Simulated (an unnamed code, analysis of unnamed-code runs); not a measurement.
# Migration in NaAsF6 (R-3): V_F hop (2.5 Å), charge +1

Wanted: path and barrier of a jump of F in NaAsF6 (R-3) at charge +1. The case: V_F hop (2.5 Å), in a cell of 64 host atoms with 1 F taken out.

Program: the unnamed code. Level of theory: plane-wave PAW DFT, PBEsol; nudged elastic band between two relaxed defect structures at fixed charge in a uniform background. Results are calculated unless marked as measured.

**1. Starting point**

The cell holds 63 atoms: 8 Na, 8 As and 47 F. Cell: a = 11.316 Å, b = 11.316 Å, c = 11.316 Å, α = 56.8°, β = 56.8°, γ = 56.8°. It derives from NaAsF6 (space group R-3). Nearest the centre at fractional (0.533, 0.387, 0.473): F34 at 1.23 Å, As57 at 1.28 Å, F47 at 2.12 Å, F20 at 2.22 Å, F54 at 2.81 Å, F29 at 2.81 Å, Na32 at 2.85 Å, F38 at 3.02 Å. The cell carries charge +1.

The cell's shortest repeat is 10.8 Å.

**2. Relaxation of the start point, charge +1**

The ends come first: from an unrelaxed start the top is counted from too high an energy, and the barrier comes out too low. Small random displacements break the symmetry of the ideal sites, so that the defect can distort if it gains by it. The charge of +1 is set by the electron count, and a uniform background keeps the cell neutral.

qp1.start/input.yaml

```yaml
crystal:
  lattice:
    - [5.38043959, 3.10639824, 9.45773351]
    - [-5.38043959, 3.10639824, 9.45773351]
    - [0.0, -6.21279649, 9.45773351]
  atoms:
    - { symbol: Na, position: [0.25, 0.25, 0.25] }
    - { symbol: As, position: [0.0, 0.0, 0.0] }
    - { symbol: F, position: [0.10462548, 0.44788973, 0.34062212] }
    - { symbol: F, position: [0.44788973, 0.34062212, 0.10462548] }
    - { symbol: F, position: [0.34062212, 0.10462548, 0.44788973] }
    - { symbol: F, position: [0.39537452, 0.05211027, 0.15937788] }
    - { symbol: F, position: [0.05211027, 0.15937788, 0.39537452] }
    - { symbol: F, position: [0.15937788, 0.39537452, 0.05211027] }
    - { symbol: Na, position: [0.25, 0.25, 0.75] }
    - { symbol: As, position: [0.0, 0.0, 0.5] }
    - { symbol: F, position: [0.10462548, 0.44788973, 0.84062212] }
    - { symbol: F, position: [0.34062212, 0.10462548, 0.94788973] }
    - { symbol: F, position: [0.39537452, 0.05211027, 0.65937788] }
    - { symbol: F, position: [0.05211027, 0.15937788, 0.89537452] }
    - { symbol: F, position: [0.15937788, 0.39537452, 0.55211027] }
    - { symbol: Na, position: [0.25, 0.75, 0.25] }
    - { symbol: As, position: [0.0, 0.5, 0.0] }
    - { symbol: F, position: [0.10462548, 0.94788973, 0.34062212] }
    - { symbol: F, position: [0.44788973, 0.84062212, 0.10462548] }
    - { symbol: F, position: [0.34062212, 0.60462548, 0.44788973] }
    - { symbol: F, position: [0.39537452, 0.55211027, 0.15937788] }
    - { symbol: F, position: [0.05211027, 0.65937788, 0.39537452] }
    - { symbol: F, position: [0.15937788, 0.89537452, 0.05211027] }
    - { symbol: Na, position: [0.25, 0.75, 0.75] }
    - { symbol: As, position: [0.0, 0.5, 0.5] }
    - { symbol: F, position: [0.10462548, 0.94788973, 0.84062212] }
    - { symbol: F, position: [0.44788973, 0.84062212, 0.60462548] }
    - { symbol: F, position: [0.34062212, 0.60462548, 0.94788973] }
    - { symbol: F, position: [0.39537452, 0.55211027, 0.65937788] }
    - { symbol: F, position: [0.05211027, 0.65937788, 0.89537452] }
    - { symbol: F, position: [0.15937788, 0.89537452, 0.55211027] }
    - { symbol: Na, position: [0.75, 0.25, 0.25] }
    - { symbol: As, position: [0.5, 0.0, 0.0] }
    - { symbol: F, position: [0.60462548, 0.44788973, 0.34062212] }
    - { symbol: F, position: [0.94788973, 0.34062212, 0.10462548] }
    - { symbol: F, position: [0.84062212, 0.10462548, 0.44788973] }
    - { symbol: F, position: [0.89537452, 0.05211027, 0.15937788] }
    - { symbol: F, position: [0.55211027, 0.15937788, 0.39537452] }
    - { symbol: F, position: [0.65937788, 0.39537452, 0.05211027] }
    - { symbol: Na, position: [0.75, 0.25, 0.75] }
    - { symbol: As, position: [0.5, 0.0, 0.5] }
    - { symbol: F, position: [0.60462548, 0.44788973, 0.84062212] }
    - { symbol: F, position: [0.94788973, 0.34062212, 0.60462548] }
    - { symbol: F, position: [0.84062212, 0.10462548, 0.94788973] }
    - { symbol: F, position: [0.89537452, 0.05211027, 0.65937788] }
    - { symbol: F, position: [0.55211027, 0.15937788, 0.89537452] }
    - { symbol: F, position: [0.65937788, 0.39537452, 0.55211027] }
    - { symbol: Na, position: [0.75, 0.75, 0.25] }
    - { symbol: As, position: [0.5, 0.5, 0.0] }
    - { symbol: F, position: [0.60462548, 0.94788973, 0.34062212] }
    - { symbol: F, position: [0.94788973, 0.84062212, 0.10462548] }
    - { symbol: F, position: [0.84062212, 0.60462548, 0.44788973] }
    - { symbol: F, position: [0.89537452, 0.55211027, 0.15937788] }
    - { symbol: F, position: [0.55211027, 0.65937788, 0.39537452] }
    - { symbol: F, position: [0.65937788, 0.89537452, 0.05211027] }
    - { symbol: Na, position: [0.75, 0.75, 0.75] }
    - { symbol: As, position: [0.5, 0.5, 0.5] }
    - { symbol: F, position: [0.60462548, 0.94788973, 0.84062212] }
    - { symbol: F, position: [0.94788973, 0.84062212, 0.60462548] }
    - { symbol: F, position: [0.84062212, 0.60462548, 0.94788973] }
    - { symbol: F, position: [0.89537452, 0.55211027, 0.65937788] }
    - { symbol: F, position: [0.55211027, 0.65937788, 0.89537452] }
    - { symbol: F, position: [0.65937788, 0.89537452, 0.55211027] }
total_charge: 1
basis:
  ecutwfc: 420
  xc_grid: 2
hamiltonian:
  xc: pbesol
kpoints:
  mp_grid: { grid: [1, 1, 1], shift: [0.25, 0.25, 0.25] }
scf:
  occupations: { method: fixed }
  max_iter: 100
output:
  forces: true
relax:
  f_tol: 0.02
  max_steps: 70
  random_displacement: { amplitude: 0.03, seed: 9350 }
```

Started as:

```
$ dft run input.yaml --threads 32 --pin off --max-ram 84787MiB --backend cuda --events-out ev --progress --plain --runs-dir out --max-vram 78GiB
```

Numbers of over 12 decimals in the logs are rounded to 6 here.

The program printed:

```text
[...]
Engine: dft, aarch64-unknown-linux-gnu
[...]
Pseudopotential: Na, paw, valence charge 9, recommended cutoff 420 eV (normal), Na.paw
Pseudopotential: As, paw, valence charge 15, recommended cutoff 420 eV (normal), As.paw
Pseudopotential: F, paw, valence charge 7, recommended cutoff 420 eV (normal), F.paw
Functional definition: PBEsol
[...]
Crystal: 63 atoms, lattice volume = 948.447 Å³
Basis set: ecut = 420 eV, 18487 PW (Γ), exchange–correlation on 160×160×160 points (8 copies of the dense FFT grid, shifted against one another)
Bands: 323, of which v1, the nominal top of the filled ones, is band 260 counted from 1 (259 counted from 0)
[...]
k-points: 1
[...]
Functional: x = pbesol(κ = 0.804, μ = 0.123457), c = pbesol(β = 0.046)
SCF iter   1: F=—  HF=-87951.830155 eV  |F-HF|=—  |Δ(HF+E_count)|=         —  Δρ=1.17e-2  dr2=2.17e0  ethr=1.77e-3  ⟨swp⟩=4.0  Hψ=1194  notcnv=0  defer=55
[...]
SCF iter   2: F=—  HF=-87951.099881 eV  |F-HF|=—  |Δ(HF+E_count)|=   7.30e-1  Δρ=4.90e-3  dr2=6.20e-1  ethr=4.18e-4  ⟨swp⟩=3.0  Hψ=601  notcnv=0  defer=61
[...]
SCF 1 converged in 9 iterations: F = -87950.770472 eV  dr2 = 1.98e-6
[...]
relax step   1: F+E_penalty+E_count = -87950.77047209 eV  Δ(F+E_penalty+E_count) = +0.000e0 eV  max|allowed force component| = 5.217e0 eV/Å  Δτ_max = 0.0000 Å  (9 SCF iters, dr2 threshold 1.00e-5 eV,  [...]
[...]
SCF iter   1: F=—  HF=-87952.511449 eV  |F-HF|=—  |Δ(HF+E_count)|=         —  Δρ=1.85e-2  dr2=1.16e0  ethr=2.24e-4  ⟨swp⟩=1.0  Hψ=1261  notcnv=0  defer=54
[...]
SCF iter   2: F=—  HF=-87952.195401 eV  |F-HF|=—  |Δ(HF+E_count)|=   3.16e-1  Δρ=8.90e-3  dr2=2.62e-1  ethr=2.24e-4  ⟨swp⟩=3.0  Hψ=531  notcnv=0  defer=55
[...]
SCF 9 converged in 7 iterations: F = -87952.889612 eV  dr2 = 1.67e-8
[...]
SCF converged after 7 iterations
[...]
```

Wall time 6.2 s (1 × NVIDIA GB200 with 32 threads of Arm Neoverse V2, shared host); peak memory 1.3 GiB.

Step by step:

| step | energy less that of the first step (eV) | largest force component (eV/Å) |
| --- | --- | --- |
| 1 | 0.0000 | 5.2165 |
| 2 | -1.3565 | 2.6503 |
| 3 | -2.0054 | 0.8910 |
| 4 | -2.0742 | 0.1879 |
| 5 | -2.0970 | 0.0715 |
| 6 | -2.1146 | 0.0453 |
| 7 | -2.1177 | 0.0310 |
| 8 | -2.1188 | 0.0150 |
| 9 | -2.1191 | 0.0112 |

The atoms that moved most (Å, from the sites as typed, ahead of the random displacement):

| atom | dx | dy | dz | length |
| --- | --- | --- | --- | --- |
| F14 | -0.440 | -0.248 | -0.072 | 0.510 |
| F51 | 0.422 | 0.214 | 0.061 | 0.477 |
| F44 | 0.112 | -0.385 | -0.147 | 0.427 |
| Na9 | -0.089 | -0.337 | -0.247 | 0.427 |
| F23 | -0.127 | 0.350 | 0.136 | 0.396 |
| Na48 | 0.023 | 0.329 | 0.211 | 0.392 |
| F37 | 0.242 | -0.229 | -0.095 | 0.346 |
| F26 | -0.258 | 0.194 | 0.087 | 0.334 |

Neighbours of F34 at the end:

| atom | distance (Å) |
| --- | --- |
| As57 | 1.713 |
| F20 | 2.361 |
| F47 | 2.364 |
| Na32 | 2.574 |
| F54 | 2.666 |
| F38 | 3.238 |
| F36 | 3.244 |
| F35 | 3.317 |
| F53 | 3.328 |
| F29 | 3.333 |
| F21 | 3.342 |
| F39 | 3.344 |

This step gave:

```yaml
free_energy: -87952.8896 eV
r_m_s_move_of_the_farther_half_of_the_atoms: 0.1965 Å
largest_move_from_the_ideal_geometry_of_this_structure_a_common_shift_of_the_far_atoms_taken_out: 0.4976 Å
```

The relaxation gained 2.119 eV and ended with a largest force component of 0.011 eV/Å.

**3. Relaxation of the end point, charge +1**

The end point is relaxed in the same cell and settings, so that the two energies compare. Atoms more than 3.2 Å from the middle of the hop start where the first relaxation left them, the nearer ones on or close to their ideal places, with small random displacements.

qp1.end/input.yaml

```yaml
crystal:
  lattice:
    - [5.38043959, 3.10639824, 9.45773351]
    - [-5.38043959, 3.10639824, 9.45773351]
    - [0.0, -6.21279649, 9.45773351]
  atoms:
    - { symbol: Na, position: [0.25159456, 0.24940813, 0.25072299] }
    - { symbol: As, position: [-0.00080197, -0.00041507, 0.00130683] }
[... 6 atom lines left out ...]
    - { symbol: Na, position: [0.21607983, 0.23143082, 0.77694891] }
[... 5 atom lines left out ...]
    - { symbol: F, position: [0.15421434, 0.39260017, 0.56079529] }
[... 4 atom lines left out ...]
    - { symbol: F, position: [0.34062212, 0.60462548, 0.44788973] }
    - { symbol: F, position: [0.39571874, 0.55520641, 0.15722119] }
[... 7 atom lines left out ...]
    - { symbol: F, position: [0.39537452, 0.55211027, 0.65937788] }
[... 2 atom lines left out ...]
    - { symbol: Na, position: [0.75, 0.25, 0.25] }
[... 1 atom line left out ...]
    - { symbol: F, position: [0.461964, 0.325935, 0.604994] }
[... 1 atom line left out ...]
    - { symbol: F, position: [0.84062212, 0.10462548, 0.44788973] }
[... 1 atom line left out ...]
    - { symbol: F, position: [0.55211027, 0.15937788, 0.39537452] }
[... 8 atom lines left out ...]
    - { symbol: F, position: [0.65937788, 0.39537452, 0.55211027] }
[... 6 atom lines left out ...]
    - { symbol: F, position: [0.55211027, 0.65937788, 0.39537452] }
[... 2 atom lines left out ...]
    - { symbol: As, position: [0.5, 0.5, 0.5] }
[... 5 atom lines left out ...]
    - { symbol: F, position: [0.65786843, 0.89284494, 0.55358995] }
total_charge: 1
basis:
  ecutwfc: 420
  xc_grid: 2
hamiltonian:
  xc: pbesol
kpoints:
  mp_grid: { grid: [1, 1, 1], shift: [0.25, 0.25, 0.25] }
scf:
  occupations: { method: fixed }
  max_iter: 100
output:
  forces: true
relax:
  f_tol: 0.02
  max_steps: 70
  random_displacement: { amplitude: 0.01, seed: 9350 }
```

The program printed:

```text
[... repeated set-up lines and file paths are left out, and long positions are rounded to six places ...]
[...]
Crystal: 63 atoms, lattice volume = 948.447 Å³
Basis set: ecut = 420 eV, 18487 PW (Γ), exchange–correlation on 160×160×160 points (8 copies of the dense FFT grid, shifted against one another)
Bands: 323, of which v1, the nominal top of the filled ones, is band 260 counted from 1 (259 counted from 0)
[...]
k-points: 1
[...]
SCF 1 converged in 9 iterations: F = -87951.567769 eV  dr2 = 1.77e-6
[...]
relax step   1: F+E_penalty+E_count = -87951.56776933 eV  Δ(F+E_penalty+E_count) = +0.000e0 eV  max|allowed force component| = 4.156e0 eV/Å  Δτ_max = 0.0000 Å  (9 SCF iters, dr2 threshold 1.00e-5 eV,  [...]
[...]
relax step   9: F+E_penalty+E_count = -87952.97633101 eV  Δ(F+E_penalty+E_count) = -4.926e-3 eV  max|allowed force component| = 5.767e-3 eV/Å  Δτ_max = 0.0434 Å  (7 SCF iters, dr2 threshold 1.66e-6 eV [...]
[...]
relax step  15: F+E_penalty+E_count = -87952.97808101 eV  Δ(F+E_penalty+E_count) = -2.044e-4 eV  max|allowed force component| = 1.811e-2 eV/Å  Δτ_max = 0.0506 Å  (7 SCF iters, accepted)
[...]
```

Run time: 7.4 s. Hardware: 1 × NVIDIA GB200 with 32 threads; peak memory 1.4 GiB; 31 s of CPU time.

The steps of the relaxation:

```
step  energy less that of the first step (eV)  largest force component (eV/Å)
   1                                   0.0000                          4.1563
   2                                  -0.9629                          2.0206
   3                                  -1.2932                          0.3178
   4                                  -1.2916                          0.1413
   5                                  -1.3334                          0.0583
   6                                  -1.3557                          0.1740
   7                                  -1.3879                          0.1339
   8                                  -1.4036                          0.0739
   9                                  -1.4086                          0.0058
  10                                  -1.4086                          0.0058
  11                                  -1.4095                          0.0169
  12                                  -1.4098                          0.0238
  13                                  -1.4101                          0.0163
  14                                  -1.4101                          0.0163
  15                                  -1.4103                          0.0181
```

Relaxation step 4 was tried and not accepted.

The atoms that moved most (Å, from the sites as typed, ahead of the random displacement):

| atom | dx | dy | dz | length |
| --- | --- | --- | --- | --- |
| F34 | 0.088 | 0.921 | -0.090 | 0.930 |
| F54 | 0.172 | 0.252 | -0.266 | 0.405 |
| Na32 | 0.327 | 0.041 | -0.211 | 0.392 |
| F47 | -0.222 | -0.010 | 0.261 | 0.343 |
| As57 | -0.165 | -0.039 | 0.229 | 0.285 |
| F14 | 0.083 | -0.166 | 0.183 | 0.261 |
| F51 | -0.055 | 0.111 | -0.217 | 0.250 |
| F37 | 0.086 | -0.139 | -0.146 | 0.220 |

Neighbours of F34 at the end:

```
atom  distance (Å)
As57         1.693
 F20         2.409
 F47         2.415
 F29         2.924
 F54         2.951
 F38         3.064
 F36         3.168
Na32         3.307
```

Numbers from this step:

```
free energy                                                                                       : -87952.9781 eV
r.m.s. move of the farther half of the atoms                                                      : 0.2220 Å
largest move from the ideal geometry of this structure, a common shift of the far atoms taken out : 0.9296 Å
```

The relaxation gained 1.410 eV and ended with a largest force component of 0.018 eV/Å. The end lies 0.088 eV below the start.

(Part 1 of 2 ends here.)

[Logs are printed without paths, hosts, clocks, repeated set-up lines and the standing remarks that a program may print on its own settings, such as how far it seeks lower states.]

[Hosts, paths, dates, database ids (printed as entryN), source tags and the programs' standing remarks are cut or masked in the printed files.]
